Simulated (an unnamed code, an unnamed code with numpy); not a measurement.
# Band extrema and thermoelectric coefficients of CeO2, part 2 of 2

How do electrons and holes move in CeO2? Find the band edges, their curvature and the transport coefficients against doping.

unnamed code; DFT PBEsol, scalar-relativistic, plane waves, PAW; PAW set soft_1.

So far. Step 5 (Bands over the whole zone): On this path the gap is indirect, 1.96 eV, with the valence top between K and Γ and the conduction bottom at L. The least direct gap is 2.05 eV. Step 8 (Effective masses): The refined gap is 1.957 eV, 11 meV under the value on the ground-state mesh, which misses an extremum. Spin–orbit coupling is left out, and with these heavy atoms it can move the edges and change the masses.

### Step 9. Boltzmann transport at constant relaxation time

The bands are interpolated by star functions and summed on a fine mesh. With rigid bands and one relaxation time τ, the Seebeck coefficient is free of τ and the conductivities scale with it.

This step: DFT PBEsol, scalar-relativistic, plane waves, PAW; PAW set soft_1 (unnamed code with numpy post-processing).

Numbers from this step:

- hole density-of-states mass at 300 K: 7.57 m_e, all valleys
- electron density-of-states mass at 300 K: 21.8 m_e, all valleys; rough where light
- gap used: 1.957 eV

Rigid bands, constant relaxation time; rows that the mesh does not resolve are left out; x, y and z agree. Transport, by row, the first 40 of 48 rows:

| T (K) | doping (cm^-3, + holes) | mu - E_VBM (eV) | S x (uV/K) | sigma/tau x (1/(Ω m s)) | kappa_e/tau x (W/(m K s)) | S² sigma/tau x (W/(m K² s)) | R_H, B along z (cm³/C) | Lorenz number (1e-8 V²/K²) | conductivity mass (m_e) | minority/majority carriers | mean S with tau ~ 1/DOS (uV/K) |
| --- | --- | --- | --- | --- | --- | --- | --- | --- | --- | --- | --- |
| 300 | -1.00e21 | 1.935 | -281.8 | 3.98e18 | 1.53e13 | 3.16e11 | -0.00323 | 1.28 | 7.08 | 1.60e-33 | -204.9 |
| 300 | -3.00e20 | 1.902 | -382.5 | 1.24e18 | 4.73e12 | 1.81e11 | -0.0109 | 1.27 | 6.83 | 1.90e-32 | -304.7 |
| 300 | -1.00e20 | 1.873 | -476.2 | 4.17e17 | 1.59e12 | 9.46e10 | -0.0329 | 1.27 | 6.75 | 1.80e-31 | -398.2 |
| 300 | -3.00e19 | 1.842 | -579.7 | 1.26e17 | 4.79e11 | 4.22e10 | -0.11 | 1.27 | 6.73 | 2.00e-30 | -501.5 |
| 300 | -1.00e19 | 1.814 | -674.2 | 4.19e16 | 1.60e11 | 1.91e10 | -0.329 | 1.27 | 6.72 | 1.80e-29 | -596 |
| 300 | -3.00e18 | 1.783 | -778 | 1.26e16 | 4.80e10 | 7.61e9 | -1.1 | 1.27 | 6.72 | 2.00e-28 | -699.8 |
| 300 | -1.00e18 | 1.754 | -872.6 | 4.19e15 | 1.60e10 | 3.19e9 | -3.29 | 1.27 | 6.72 | 1.80e-27 | -794.4 |
| 300 | -1.00e17 | 1.695 | -1071 | 4.20e14 | 1.60e9 | 4.81e8 | -32.9 | 1.27 | 6.72 | 1.80e-25 | -992.8 |
| 300 | 1.00e17 | 0.2213 | 956.3 | 1.95e15 | 1.07e10 | 1.78e9 | 58.8 | 1.83 | 1.45 | 1.80e-25 | 906.1 |
| 300 | 1.00e18 | 0.1618 | 757.9 | 1.95e16 | 1.07e11 | 1.12e10 | 5.88 | 1.83 | 1.45 | 1.80e-27 | 707.7 |
| 300 | 3.00e18 | 0.1334 | 663.3 | 5.84e16 | 3.21e11 | 2.57e10 | 1.96 | 1.83 | 1.45 | 2.00e-28 | 613 |
| 300 | 1.00e19 | 0.1021 | 559.6 | 1.95e17 | 1.07e12 | 6.10e10 | 0.588 | 1.83 | 1.45 | 1.80e-29 | 509.5 |
| 300 | 3.00e19 | 0.0734 | 465.3 | 5.84e17 | 3.22e12 | 1.26e11 | 0.196 | 1.84 | 1.45 | 1.90e-30 | 415.3 |
| 300 | 1.00e20 | 0.0411 | 362.6 | 1.94e18 | 1.08e13 | 2.55e11 | 0.0587 | 1.85 | 1.45 | 1.70e-31 | 313.2 |
| 300 | 3.00e20 | 0.0095 | 270.8 | 5.81e18 | 3.26e13 | 4.26e11 | 0.0195 | 1.87 | 1.45 | 1.60e-32 | 223.1 |
| 300 | 1.00e21 | -0.0325 | 176.4 | 1.92e19 | 1.12e14 | 5.97e11 | 0.00581 | 1.94 | 1.47 | 9.60e-34 | 132.5 |
| 600 | -1.00e21 | 1.84 | -366.6 | 2.26e18 | 1.61e13 | 3.04e11 | -0.00339 | 1.19 | 12.5 | 5.70e-16 | -310.5 |
| 600 | -3.00e20 | 1.776 | -469.7 | 6.88e17 | 4.85e12 | 1.52e11 | -0.0114 | 1.18 | 12.3 | 6.50e-15 | -412.9 |
| 600 | -1.00e20 | 1.719 | -564.1 | 2.30e17 | 1.62e12 | 7.32e10 | -0.0343 | 1.17 | 12.2 | 5.90e-14 | -507.2 |
| 600 | -3.00e19 | 1.657 | -667.8 | 6.92e16 | 4.86e11 | 3.08e10 | -0.115 | 1.17 | 12.2 | 6.50e-13 | -610.8 |
| 600 | -1.00e19 | 1.6 | -762.5 | 2.31e16 | 1.62e11 | 1.34e10 | -0.344 | 1.17 | 12.2 | 5.90e-12 | -705.5 |
| 600 | -3.00e18 | 1.538 | -866.2 | 6.92e15 | 4.86e10 | 5.19e9 | -1.15 | 1.17 | 12.2 | 6.50e-11 | -809.2 |
| 600 | -1.00e18 | 1.481 | -960.9 | 2.31e15 | 1.62e10 | 2.13e9 | -3.44 | 1.17 | 12.2 | 5.90e-10 | -903.9 |
| 600 | -1.00e17 | 1.362 | -1159 | 2.31e14 | 1.62e9 | 3.10e8 | -34.4 | 1.17 | 12.2 | 5.90e-8 | - |
| 600 | 1.00e17 | 0.5013 | 1047 | 1.78e15 | 1.79e10 | 1.95e9 | 55.5 | 1.68 | 1.59 | 5.90e-8 | 991.1 |
| 600 | 1.00e18 | 0.3822 | 848.7 | 1.78e16 | 1.79e11 | 1.28e10 | 5.55 | 1.68 | 1.59 | 5.90e-10 | 792.7 |
| 600 | 3.00e18 | 0.3254 | 754 | 5.33e16 | 5.36e11 | 3.03e10 | 1.85 | 1.68 | 1.59 | 6.50e-11 | 698.1 |
| 600 | 1.00e19 | 0.2631 | 650.3 | 1.78e17 | 1.79e12 | 7.51e10 | 0.555 | 1.68 | 1.59 | 5.90e-12 | 594.4 |
| 600 | 3.00e19 | 0.2061 | 555.7 | 5.33e17 | 5.36e12 | 1.65e11 | 0.185 | 1.68 | 1.59 | 6.50e-13 | 499.8 |
| 600 | 1.00e20 | 0.1431 | 452.3 | 1.77e18 | 1.79e13 | 3.63e11 | 0.0554 | 1.68 | 1.59 | 5.80e-14 | 396.5 |
| 600 | 3.00e20 | 0.0843 | 358.7 | 5.30e18 | 5.37e13 | 6.82e11 | 0.0184 | 1.69 | 1.59 | 6.20e-15 | 303.2 |
| 600 | 1.00e21 | 0.0151 | 258.4 | 1.74e19 | 1.79e14 | 1.16e12 | 0.00546 | 1.71 | 1.62 | 4.90e-16 | 203.8 |
| 900 | -1.00e21 | 1.726 | -414.6 | 1.63e18 | 1.72e13 | 2.81e11 | -0.00413 | 1.17 | 17.2 | 6.90e-10 | -377.1 |
| 900 | -3.00e20 | 1.632 | -518 | 4.94e17 | 5.18e12 | 1.33e11 | -0.0138 | 1.16 | 17.1 | 7.80e-9 | -480 |
| 900 | -1.00e20 | 1.547 | -612.6 | 1.65e17 | 1.73e12 | 6.20e10 | -0.0413 | 1.16 | 17.1 | 7.00e-8 | -574.4 |
| 900 | -3.00e19 | 1.453 | -716.3 | 4.96e16 | 5.20e11 | 2.54e10 | -0.138 | 1.17 | 17.1 | 7.80e-7 | -677.9 |
| 900 | -1.00e19 | 1.368 | -810.8 | 1.65e16 | 1.79e11 | 1.09e10 | -0.413 | 1.2 | 17.1 | 7.00e-6 | -771.9 |
| 900 | -3.00e18 | 1.275 | -912.8 | 4.96e15 | 7.33e10 | 4.13e9 | -1.36 | 1.64 | 17 | 7.80e-5 | -868.2 |
| 900 | -1.00e18 | 1.19 | -992.4 | 1.66e15 | 8.12e10 | 1.64e9 | -3.75 | 5.42 | 16.9 | 7.00e-4 | -898.8 |
| 900 | -1.00e17 | 1.016 | -260.6 | 2.80e14 | 3.81e11 | 19000000 | 90.5 | 151 | - | 0.062 | - |

Mean of the diagonal. Seebeck coefficient against p-type doping:

| p-type doping (cm^-3) | 300 K (μV/K) | 600 K (μV/K) | 900 K (μV/K) |
| --- | --- | --- | --- |
| 1.0e17 | 956 | 1047 | 1075 |
| 1.0e18 | 758 | 849 | 898 |
| 3.0e18 | 663 | 754 | 804 |
| 1.0e19 | 560 | 650 | 700 |
| 3.0e19 | 465 | 556 | 605 |
| 1.0e20 | 363 | 452 | 502 |
| 3.0e20 | 271 | 359 | 407 |
| 1.0e21 | 176 | 258 | 305 |

The density of states has structure finer than the step of the table below, so its rows give means over 0.1 eV, whole bins alone (the curve runs from -1.5 to 3.44 eV). Peaks (eV: height): 2.04: 19.8, 2.16: 30.4, 2.30: 56.3, 2.60: 18.9.

The density of states by energy, zero at the valence-band maximum; means over each step:

| energy (eV) | density of states (states/eV/cell) |
| --- | --- |
| -1.4 | 2.51 |
| -1.3 | 3.81 |
| -1.2 | 4.26 |
| -1.1 | 4.58 |
| -1.0 | 4.19 |
| -0.9 | 5.39 |
| -0.8 | 5.40 |
| -0.7 | 3.20 |
| -0.6 | 3.33 |
| -0.5 | 3.44 |
| -0.4 | 4.05 |
| -0.3 | 5.53 |
| -0.2 | 3.89 |
| -0.1 | 1.96 |
| 0.0 | 0.429 |
| 0.1 | 0 |
| 0.2 | 0 |
| 0.3 | 0 |
| 0.4 | 0 |
| 0.5 | 0 |
| 0.6 | 0 |
| 0.7 | 0 |
| 0.8 | 0 |
| 0.9 | 0 |
| 1.0 | 0 |
| 1.1 | 0 |
| 1.2 | 0 |
| 1.3 | 0 |
| 1.4 | 0 |
| 1.5 | 0 |
| 1.6 | 0 |
| 1.7 | 0 |
| 1.8 | 0 |
| 1.9 | 0.0335 |
| 2.0 | 8.25 |
| 2.1 | 17.1 |
| 2.2 | 21.9 |
| 2.3 | 24.4 |
| 2.4 | 7.99 |
| 2.5 | 13.9 |
| 2.6 | 14.7 |
| 2.7 | 8.59 |
| 2.8 | 7.97 |
| 2.9 | 5.28 |
| 3.0 | 4.00 |
| 3.1 | 3.34 |
| 3.2 | 2.40 |
| 3.3 | 0.0866 |

Settings: bands on 18×18×18 points, 1247 star functions (5 a point), sums on 108×108×108; no shift of the gap.

The thermal density-of-states mass of electrons, 22 mₑ, differs from 13 mₑ from the curvature and the valley count: further valleys within a few kT add their states.

### Step 10. Outcome

```
gap                                                      : 1.957 eV, indirect
valence-band maximum                                     : Γ–K at 0.72
conduction-band minimum                                  : L
electron masses (mₑ)                                     : 1.3, 10.6, 10.6
electron valleys                                         : 4
hole masses (mₑ)                                         : 1.07, 1.27, 1.96
hole valleys                                             : 12
Seebeck coefficient at 300 K, n-type 1e19 cm⁻³ (x, y, z) : -674, -674, -674 µV/K
Seebeck coefficient at 300 K, p-type 1e19 cm⁻³ (x, y, z) : 560, 560, 560 µV/K
```

In words: CeO2 has an indirect gap of 1.96 eV at this level, from Γ–K at 0.72 to L, with conductivity masses of 3.1 mₑ (from the curvature) for electrons and 1.4 mₑ for holes. The thermal electron mass at 300 K is 6.7 mₑ, far from the curvature value, so the band is not a simple parabola over kT or further valleys take part. The conduction valley is strongly anisotropic: its heaviest mass is 8.2 times its lightest. A second conduction valley lies only 0.029 eV higher, about kT at 300 K or less and within the error of the functional, so it shares the electrons and the place of the minimum is not settled. At 1e20 cm⁻³ and 300 K the power factor over τ is larger for holes, by a factor of 2.7; equal relaxation times are assumed, which favours heavy bands. Between 1e17 and 1e18 cm⁻³ the Seebeck coefficient of holes falls by 198 µV/K, the (k/e) ln 10 = 198 µV/K a decade of a non-degenerate gas. At 300 K and 1e18 cm⁻³ the electrons give a Lorenz number of 1.27e-8 V²/K², against 1.86e-8 for one parabolic band: bands that are flat along one direction or narrow against kT pull it down (1.49e-8 in two dimensions). Semilocal functionals usually give gaps that are too small, and light masses that are too light along with them. Spin–orbit coupling is left out, which can shift and split bands of the heavier elements. The run has no spin, although the cell holds d or f elements that can carry moments. The PAW files were made for PBE, whichever functional acts on the valence electrons.

Computed beside measured:

| quantity | measured | PBEsol |
| --- | --- | --- |
| band gap (least gap) (eV) | 3.23 | 1.96 (-1.27 eV) |

Measured values from pmc:10646950 (2023).

**Verdict.** The band gap is off by -1.27 eV. Local and semilocal functionals usually give gaps below the measured ones. An optical gap can lie under the band gap by the exciton's binding. Spin-orbit coupling, left out here, can change the gap with such heavy elements. Zero-point and thermal motion shift the measured gap.

Measured cost of this study's runs, whether or not they are used above (unnamed code, PBEsol, CeO2, 3 atoms, cutoff 600 eV), all on 8 threads of Arm Neoverse V2, shared host:

| run | k-mesh | dense mesh | runs | wall time |
| --- | --- | --- | --- | --- |
| SCF | 6×6×6 | – | 1 | 0.44 s |
| cell relaxation | 8×8×8 | – | 2 | 1 to 1.8 s each |
| SCF, dense-mesh levels and bands, from a saved state | 8×8×8 | 18×18×18 | 1 | 1.5 s |
| SCF and states at listed k-points, from a saved state | 8×8×8 | – | 3 | 0.59 to 1.2 s each |

Each time is that of one step. Some steps read the files of earlier runs, which need not all be listed here.

[Launcher and loader lines and one remark on files are left out of these logs.]

[Logs are printed without paths, hosts, clocks, repeated set-up lines and the standing remarks that a program may print on its own settings, such as how far it seeks lower states.]

[Hosts, paths, dates, database ids (printed as entryN), source tags and the programs' standing remarks are cut or masked in the printed files.]
